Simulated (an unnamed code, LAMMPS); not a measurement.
# Molecular dynamics of glassy 38BaO-62TiO2 (mol %) (110 atoms)

Wanted: a short trajectory of glassy 38BaO-62TiO2 (mol %) (110 atoms) with its pair distributions.

Program: the unnamed code. Level of theory: Kohn-Sham DFT, PBE, PAW (set soft_2), plane waves. Results are calculated unless marked as measured.

### Step 1. Set-up

The cell holds 110 atoms: 16 Ba, 26 Ti and 68 O. Its edges and angles: a = 11.891 Å, b = 11.891 Å, c = 11.891 Å, α = 90.0°, β = 90.0°, γ = 90.0°. 110 atoms (16 Ba, 26 Ti, 68 O) placed at random at 4.67 g/cm³, melted at 4000 K for 10 ps at fixed volume with the Morse and Coulomb pair potential with partial charges (Pedone, Malavasi, Menziani, Cormack and Segre, J. Phys. Chem. B 110, 11780 (2006)). Quenched from 4000 K to 300 K at 20 K/ps and fixed volume, held 10 ps at zero pressure, then minimised at fixed cell.

What the set-up can't give: The quench rate of 20 K/ps far exceeds what a furnace or splat quench reaches, so expect more defects and frozen-in strain than in a real sample. The starting topology of bonds comes from the classical model. Sampling is at Γ alone, for a cell whose shortest periodic width is 12 Å. Spin–orbit coupling is left out, which matters for the levels of the heavy elements.

### Step 2. Making the structure

A classical potential makes the cell.

This step: classical MD, Morse and Coulomb pair potential with partial charges (Pedone, Malavasi, Menziani, Cormack and Segre, J. Phys. Chem. B 110, 11780 (2006)) (LAMMPS 22 Jul 2025 - Update 4).

The input, in.lmp:

```
# melt-quench of Ba16Ti26O68
units metal
atom_style charge
boundary p p p
region box block 0 11.7178 0 11.7178 0 11.7178
create_box 3 box
mass 1 137.3270   # Ba
mass 2 47.8670   # Ti
mass 3 15.9990   # O
create_atoms 1 random 16 364961 NULL overlap 1.5 maxtry 2000
create_atoms 2 random 26 364968 NULL overlap 1.5 maxtry 2000
create_atoms 3 random 68 364975 NULL overlap 1.5 maxtry 2000
pair_style hybrid/overlay pedone 5.5 coul/long 8.0
pair_coeff * * coul/long
pair_coeff 1 3 pedone 0.065011 1.547596 3.393410 5   # Ba-O
pair_coeff 2 3 pedone 0.024235 2.254703 2.708943 1   # Ti-O
pair_coeff 3 3 pedone 0.042395 1.379316 3.618701 22   # O-O
set type 1 charge 1.2
set type 2 charge 2.4
set type 3 charge -1.2
kspace_style pppm 1.0e-4
neigh_modify delay 0 every 1 check yes
thermo_style custom step time temp pe press density
thermo_modify norm yes
timestep 0.002
thermo 100
min_style cg
minimize 1e-4 1e-4 200 2000
reset_timestep 0
velocity all create 4000 364962 mom yes dist gaussian
fix lim all nve/limit 0.05
fix lan all langevin 4000 4000 0.2 364963 zero yes
thermo 500
run 1000 post no
# [... 10 lines left out ...]
thermo 1666
fix md all npt temp 300 300 0.2 iso 0 0 2
run 5000 post no
unfix md
thermo 100
min_style cg
minimize 0 1e-3 2000 20000
write_dump all custom glass.dump id type xs ys zs modify sort id
```

Started as:

```sh
lmp -in in.lmp -log none -nocite
```

Numbers of over 12 decimals in the logs are rounded to 6 here.

Output:

```text
LAMMPS (22 Jul 2025 - Update 4)
Created orthogonal box = (0 0 0) to (11.7178 11.7178 11.7178)
Created 16 atoms
Created 26 atoms
Created 68 atoms
PPPM initialization ...
  G vector (1/distance) = 0.3756477
  grid = 12 12 12
  estimated relative force accuracy = 7.6763825e-05
   Step          Time           Temp          PotEng         Press         Density
         0   0              0              0.043450855    939975.85      4.6749916
        98   0.196          0             -12.783504      61084.376      4.6749916
Minimization stats:
  Stopping criterion = energy tolerance
[... 37 lines left out ...]
    103292   206.584        308.55453     -12.889227      1549.8134      4.4866205
    103500   207            296.9054      -12.889574      1896.7776      4.4741838
   Step          Time           Temp          PotEng         Press         Density
    103500   207            296.9054      -12.889571      1898.8064      4.4741838
    103517   207.034        296.9054      -12.930524     -2644.4507      4.4741838
Minimization stats:
  Stopping criterion = linesearch alpha is zero
  Energy initial, next-to-last, final =
      -12.889571470811  -12.9305242283351  -12.9305242283351
  Force two-norm initial, final = 11.903423 0.53785049
  Iterations, force evaluations = 17 65
```

### Step 3. Single point at the start

The forces at the start show how far the geometry lies from a minimum of this functional.

The input, input.yaml:

```yaml
crystal:
  lattice:
    - [11.89054, 0.0, 0.0]
    - [0.0, 11.89054, 0.0]
    - [0.0, 0.0, 11.89054]
  atoms:
    - { symbol: Ba, position: [0.10246, 0.82659, 0.66328] }
    - { symbol: Ba, position: [0.30773, 0.54684, 0.6124] }
    - { symbol: Ba, position: [0.65959, 0.16516, 0.65676] }
    - { symbol: Ba, position: [0.45796, 0.59228, 0.00658] }
    - { symbol: Ba, position: [0.05826, 0.25891, 0.43918] }
    - { symbol: Ba, position: [0.27557, 0.32159, 0.98473] }
    - { symbol: Ba, position: [0.50957, 0.31842, 0.23838] }
    - { symbol: Ba, position: [0.97604, 0.5639, 0.1647] }
    - { symbol: Ba, position: [0.53539, 0.84161, 0.56502] }
    - { symbol: Ba, position: [0.37687, 0.78548, 0.30531] }
    - { symbol: Ba, position: [0.71347, 0.85752, 0.16704] }
    - { symbol: Ba, position: [0.88772, 0.4209, 0.75897] }
    - { symbol: Ba, position: [0.24683, 0.45864, 0.24432] }
    - { symbol: Ba, position: [0.49715, 0.09611, 0.04782] }
    - { symbol: Ba, position: [0.60516, 0.54415, 0.67059] }
    - { symbol: Ba, position: [0.30712, 0.80616, 0.85699] }
    - { symbol: Ti, position: [0.01835, 0.55212, 0.51025] }
    - { symbol: Ti, position: [0.97013, 0.09502, 0.68306] }
    - { symbol: Ti, position: [0.60233, 0.83465, 0.84169] }
    - { symbol: Ti, position: [0.50957, 0.33877, 0.82733] }
    - { symbol: Ti, position: [0.56185, 0.57078, 0.358] }
    - { symbol: Ti, position: [0.76857, 0.39202, 0.45392] }
    - { symbol: Ti, position: [0.77599, 0.04559, 0.91234] }
    - { symbol: Ti, position: [0.8393, 0.75262, 0.69027] }
    - { symbol: Ti, position: [0.40588, 0.2689, 0.53352] }
    - { symbol: Ti, position: [0.27406, 0.10236, 0.26511] }
    - { symbol: Ti, position: [0.39133, 0.06992, 0.76967] }
    - { symbol: Ti, position: [0.79897, 0.70716, 0.41572] }
    - { symbol: Ti, position: [0.08252, 0.75841, 0.36661] }
    - { symbol: Ti, position: [0.14839, 0.31966, 0.70881] }
    - { symbol: Ti, position: [0.1619, 0.06862, 0.89495] }
    - { symbol: Ti, position: [0.72803, 0.33533, 0.98893] }
    - { symbol: Ti, position: [0.25871, 0.03125, 0.55179] }
    - { symbol: Ti, position: [0.825, 0.98129, 0.47332] }
    - { symbol: Ti, position: [0.9934, 0.25268, 0.05661] }
    - { symbol: Ti, position: [0.01138, 0.00529, 0.26757] }
    - { symbol: Ti, position: [0.78999, 0.19436, 0.24124] }
    - { symbol: Ti, position: [0.12021, 0.5603, 0.90002] }
    - { symbol: Ti, position: [0.56164, 0.05646, 0.36314] }
    - { symbol: Ti, position: [0.96865, 0.83703, 0.98075] }
    - { symbol: Ti, position: [0.1883, 0.83826, 0.1073] }
    - { symbol: Ti, position: [0.79197, 0.63064, 0.94116] }
    - { symbol: O, position: [0.93442, 0.79993, 0.82717] }
    - { symbol: O, position: [0.72485, 0.30662, 0.14586] }
    - { symbol: O, position: [0.0751, 0.44698, 0.607] }
    - { symbol: O, position: [0.78672, 0.62892, 0.78821] }
    - { symbol: O, position: [0.09351, 0.16835, 0.98752] }
    - { symbol: O, position: [0.14486, 0.937, 0.97904] }
    - { symbol: O, position: [0.65606, 0.94974, 0.93742] }
    - { symbol: O, position: [0.96998, 0.5596, 0.92526] }
    - { symbol: O, position: [0.50216, 0.73458, 0.78088] }
    - { symbol: O, position: [0.68809, 0.65349, 0.32528] }
    - { symbol: O, position: [0.90757, 0.16986, 0.15001] }
    - { symbol: O, position: [0.3307, 0.78981, 0.0727] }
    - { symbol: O, position: [0.70982, 0.16961, 0.96698] }
    - { symbol: O, position: [0.11021, 0.05921, 0.57834] }
    - { symbol: O, position: [0.00798, 0.90012, 0.16031] }
    - { symbol: O, position: [0.50836, 0.33807, 0.99522] }
    - { symbol: O, position: [0.38844, 0.11855, 0.61468] }
    - { symbol: O, position: [0.2408, 0.96054, 0.19909] }
    - { symbol: O, position: [0.10979, 0.11666, 0.26914] }
    - { symbol: O, position: [0.47427, 0.55863, 0.23976] }
    - { symbol: O, position: [0.86, 0.73102, 0.03665] }
    - { symbol: O, position: [0.88074, 0.05179, 0.33282] }
    - { symbol: O, position: [0.503, 0.96082, 0.77671] }
    - { symbol: O, position: [0.8828, 0.8784, 0.58936] }
    - { symbol: O, position: [0.79661, 0.85465, 0.38704] }
    - { symbol: O, position: [0.66109, 0.35782, 0.84109] }
    - { symbol: O, position: [0.16301, 0.73875, 0.24302] }
    - { symbol: O, position: [0.6745, 0.02407, 0.48129] }
    - { symbol: O, position: [0.65305, 0.72127, 0.94803] }
    - { symbol: O, position: [0.88453, 0.30928, 0.96679] }
    - { symbol: O, position: [0.13223, 0.67718, 0.48238] }
    - { symbol: O, position: [0.30336, 0.89961, 0.49385] }
    - { symbol: O, position: [0.64015, 0.44865, 0.39946] }
    - { symbol: O, position: [0.13546, 0.41853, 0.82614] }
    - { symbol: O, position: [0.87834, 0.96378, 0.98304] }
    - { symbol: O, position: [0.21947, 0.53753, 0.01155] }
    [... 26 atom lines left out ...]
    - { symbol: O, position: [0.52036, 0.18745, 0.44485] }
    - { symbol: O, position: [0.27272, 0.12035, 0.42273] }
    - { symbol: O, position: [0.86797, 0.50453, 0.46357] }
    - { symbol: O, position: [0.4336, 0.07533, 0.26868] }
    - { symbol: O, position: [0.83487, 0.0873, 0.78113] }
    - { symbol: O, position: [0.302, 0.22868, 0.18321] }
kpoints:
  mp_grid: { grid: [1, 1, 1] }
hamiltonian:
  xc: pbe
scf:
  occupations: { method: fixed }
output:
  forces: true
```

Started as:

```sh
dft run input.yaml --threads 4 --pin off --max-ram 8192MiB --backend cpu --events-out ev --progress --plain --runs-dir out
```

Output:

```text
Engine: dft, aarch64-unknown-linux-gnu
Pseudopotentials: kind: paw
Pseudopotential: Ba, paw, valence charge 10, recommended cutoff 420 eV (normal), Ba.paw
Pseudopotential: Ti, paw, valence charge 12, recommended cutoff 420 eV (normal), Ti.paw
Pseudopotential: O, paw, valence charge 6, recommended cutoff 420 eV (normal), O.paw
[... 5 lines on functional and potentials left out ...]
Crystal: 110 atoms, lattice volume = 1681.143 Å³
Basis set: ecut = 420 eV, 32795 PW (Γ), exchange–correlation on 160×160×160 points (8 copies of the dense FFT grid, shifted against one another)
Bands: 550, of which v1, the nominal top of the filled ones, is band 440 counted from 1 (439 counted from 0)
Symmetry: 1 space group operations
Space group: P1 (ITA 1), of the structure as read, at distance tolerance 1.2e-4 Å
k-points: 1
[... 7 lines on functional and potentials left out ...]
Initial density: superposition of atomic densities (neutral atoms: chi_scale 0, normalization atom), corrected by the library's trained network
Initial wavefunctions: pseudopotential atomic-orbital guess
Functional: x = pbe(κ = 0.804, μ = 0.219515), c = pbe(β = 0.066725)
SCF iter   1: F=—  HF=-198924.298042 eV  |F-HF|=—  |Δ(HF+E_count)|=         —  Δρ=3.82e-3  dr2=2.75e-1  ethr=1.77e-3  ⟨swp⟩=6.0  Hψ=1820  notcnv=0  defer=104
preconditioner: auto → Resta (q_TF=auto, 2.449 Å⁻¹)  ε∞=5.5  [insulator: Δε(μ)=2.426 eV  Ē_g=10.848 eV  n_scr=436 (ndim 8)  ℏωp=22.9 eV  f_vac=0.064  ε∞_Penn≈5.5]
SCF iter   2: F=—  HF=-198924.279769 eV  |F-HF|=—  |Δ(HF+E_count)|=   1.83e-2  Δρ=2.29e-3  dr2=6.93e-2  ethr=3.12e-5  ⟨swp⟩=3.0  Hψ=847  notcnv=0  defer=108
SCF iter   3: F=—  HF=-198924.276688 eV  |F-HF|=—  |Δ(HF+E_count)|=   3.08e-3  Δρ=1.09e-3  dr2=2.43e-2  ethr=7.87e-6  ⟨swp⟩=3.0  Hψ=891  notcnv=0  defer=108
SCF iter   4: F=—  HF=-198924.277459 eV  |F-HF|=—  |Δ(HF+E_count)|=   7.72e-4  Δρ=4.14e-4  dr2=4.79e-3  ethr=2.77e-6  ⟨swp⟩=3.0  Hψ=654  notcnv=0  defer=108
SCF iter   5: F=—  HF=-198924.277362 eV  |F-HF|=—  |Δ(HF+E_count)|=   9.68e-5  Δρ=1.94e-4  dr2=8.47e-4  ethr=5.45e-7  ⟨swp⟩=2.0  Hψ=653  notcnv=0  defer=108
SCF iter   6: F=—  HF=-198924.277526 eV  |F-HF|=—  |Δ(HF+E_count)|=   1.64e-4  Δρ=1.10e-4  dr2=2.40e-4  ethr=9.63e-8  ⟨swp⟩=2.0  Hψ=715  notcnv=0  defer=108
SCF iter   7: F=—  HF=-198924.277557 eV  |F-HF|=—  |Δ(HF+E_count)|=   3.11e-5  Δρ=5.38e-5  dr2=5.76e-5  ethr=2.73e-8  ⟨swp⟩=2.0  Hψ=887  notcnv=0  defer=107
SCF iter   8: F=—  HF=-198924.277494 eV  |F-HF|=—  |Δ(HF+E_count)|=   6.38e-5  Δρ=2.60e-5  dr2=1.41e-5  ethr=6.55e-9  ⟨swp⟩=2.0  Hψ=989  notcnv=0  defer=106
SCF iter   9: F=—  HF=-198924.277499 eV  |F-HF|=—  |Δ(HF+E_count)|=   5.51e-6  Δρ=1.18e-5  dr2=3.19e-6  ethr=1.60e-9  ⟨swp⟩=2.0  Hψ=712  notcnv=0  defer=106
SCF iter  10: F=—  HF=-198924.277501 eV  |F-HF|=—  |Δ(HF+E_count)|=   1.73e-6  Δρ=9.49e-6  dr2=1.83e-6  ethr=3.62e-10  ⟨swp⟩=2.0  Hψ=851  notcnv=0  defer=106
SCF iter  11: F=—  HF=-198924.277501 eV  |F-HF|=—  |Δ(HF+E_count)|=   2.15e-7  Δρ=3.01e-6  dr2=2.09e-7  ethr=2.08e-10  ⟨swp⟩=2.0  Hψ=883  notcnv=0  defer=106
SCF iter  12: F=-198924.277501 eV  HF=-198924.277501 eV  |F-HF|=3.90e-9  |Δ(HF+E_count)|=   1.11e-7  Δρ=1.91e-6  dr2=7.92e-8  ethr=1.14e-11  ⟨swp⟩=4.0  Hψ=1872  notcnv=0
SCF 1 converged in 12 iterations: F = -198924.277501 eV  dr2 = 7.92e-8
  greatest PAW one-centre occupation: 0.999 electrons in one spin orbital (limit 2), on the Ti atom at site 26 (counted from 0), in its partial waves of l = 0
SCF converged after 12 iterations
Free energy (F): -198924.277501 eV
Harris-Foulkes:  -198924.277501 eV  (|F-HF|=3.90e-9)
Internal energy: -198924.277501 eV  (E = F + TS)
E sigma→0 (E₀):  -198924.277501 eV
Fermi energy:    7.446290 eV
--- Per-component energies (eV) ---
  E_band       = -6602.216411
  E_kinetic    = 21745.574232
  E_local      = -72575.803969  (includes V_loc(G=0)·N_el)
  E_nonlocal   = 4261.438095
  E_hartree    = 29570.432820
  E_xc         = -10297.150221
  E_vxc        = -11814.007649  (∫ρ·V_xc dr)
  E_paw        = -121546.041191  (= ΣΔE_a)
  E_vpaw       = -7360.450563  (= ΣTr[D̂ρ^β])
  E_aug_tail   = 0.168561  (compensation charges beyond the density's cutoff)
  E_ewald      = -50082.895827
  E_smearing   = -0.000000  (= −TS)
  E_closure    = 0.000000  (closes the sum)
  Σ components = -198924.277501   (vs F -198924.277501, Δ=0.00e0)
--- Forces (eV/Å), atoms counted from 1 ---
  atom   1  Ba    -0.81933969     0.29491047    -0.47857052
  atom   2  Ba    -0.70471324    -0.98962939     0.05645313
  atom   3  Ba    -0.17686473    -0.00727386    -0.53102127
  atom   4  Ba     0.48273280    -0.32719035    -0.47326529
  atom   5  Ba     0.19828228    -0.65672177     0.18171540
  atom   6  Ba    -0.77556132    -0.45544861    -1.17849361
  atom   7  Ba     0.41932758    -0.57447990     0.91140957
  atom   8  Ba    -0.19766383     0.19198174    -0.47060377
  atom   9  Ba     0.28124273     0.54464214     0.14583610
  atom  10  Ba    -0.31735360     1.12723694     0.07648187
  atom  11  Ba     0.68864609     0.05019027     0.01721140
  atom  12  Ba     0.65539777     0.25787748     0.15591280
  atom  13  Ba    -0.67987448    -0.11143848     0.99304197
  atom  14  Ba     0.14962102    -0.03788834    -0.93086417
[...]
atom 109  O      0.12309883     0.48190336    -1.36544423
  atom 110  O      0.24362812     1.25261985    -0.45570133
  max |Σ_I F_I| component: 6.22e-5 eV/Å
```

Wall time 26 s (4 threads of Arm Neoverse V2, shared host); peak memory 2.4 GiB; 1.7 min of CPU time.

The column dr2 measures how far the density is from self-consistency, as an energy; F and HF (Harris–Foulkes) agree once it is small.

The run gave:

| Quantity | Value |
| --- | --- |
| free energy | -198924.2775 eV |
| free energy per atom | -1808.4025 eV/atom |
| SCF cycles | 12 |
| r.m.s. force component | 0.7506 eV/Å |
| longest force | 2.762 eV/Å |
| Fermi energy | 7.446 eV |

The r.m.s. force component of 0.75 eV/Å sets the starting point.

Neighbours are counted within 2.64 Å (O-Ti), 3.33 Å (O-Ba).

Length of the force by element and coordination:

| element | coordination | atoms | mean length of the force (eV/Å) | spread | least | most |
| --- | --- | --- | --- | --- | --- | --- |
| Ba | all | 16 | 0.883 | 0.280 | 0.545 | 1.48 |
| Ba | 6 | 1 | 1.21 | 0 | 1.21 | 1.21 |
| Ba | 7 | 4 | 0.921 | 0.283 | 0.545 | 1.22 |
| Ba | 8 | 7 | 0.830 | 0.288 | 0.571 | 1.48 |
| Ba | 9 | 4 | 0.855 | 0.234 | 0.560 | 1.16 |
| O | all | 68 | 1.27 | 0.541 | 0.189 | 2.34 |
| O | 2 | 3 | 1.04 | 0.564 | 0.253 | 1.53 |
| O | 3 | 21 | 1.26 | 0.521 | 0.275 | 2.18 |
| O | 4 | 34 | 1.26 | 0.540 | 0.189 | 2.34 |
| O | 5 | 9 | 1.48 | 0.529 | 0.327 | 2.15 |
| O | 6 | 1 | 0.792 | 0 | 0.792 | 0.792 |
| Ti | all | 26 | 1.16 | 0.538 | 0.252 | 2.76 |
| Ti | 4 | 6 | 1.12 | 0.441 | 0.317 | 1.61 |
| Ti | 5 | 14 | 1.09 | 0.548 | 0.419 | 2.76 |
| Ti | 6 | 6 | 1.35 | 0.559 | 0.252 | 2.04 |

(Part 1 of 3 ends here.)

[Logs are printed without paths, hosts, clocks, repeated set-up lines and the standing remarks that a program may print on its own settings, such as how far it seeks lower states.]

[Hosts, paths, dates, database ids (printed as entryN), source tags and the programs' standing remarks are cut or masked in the printed files.]
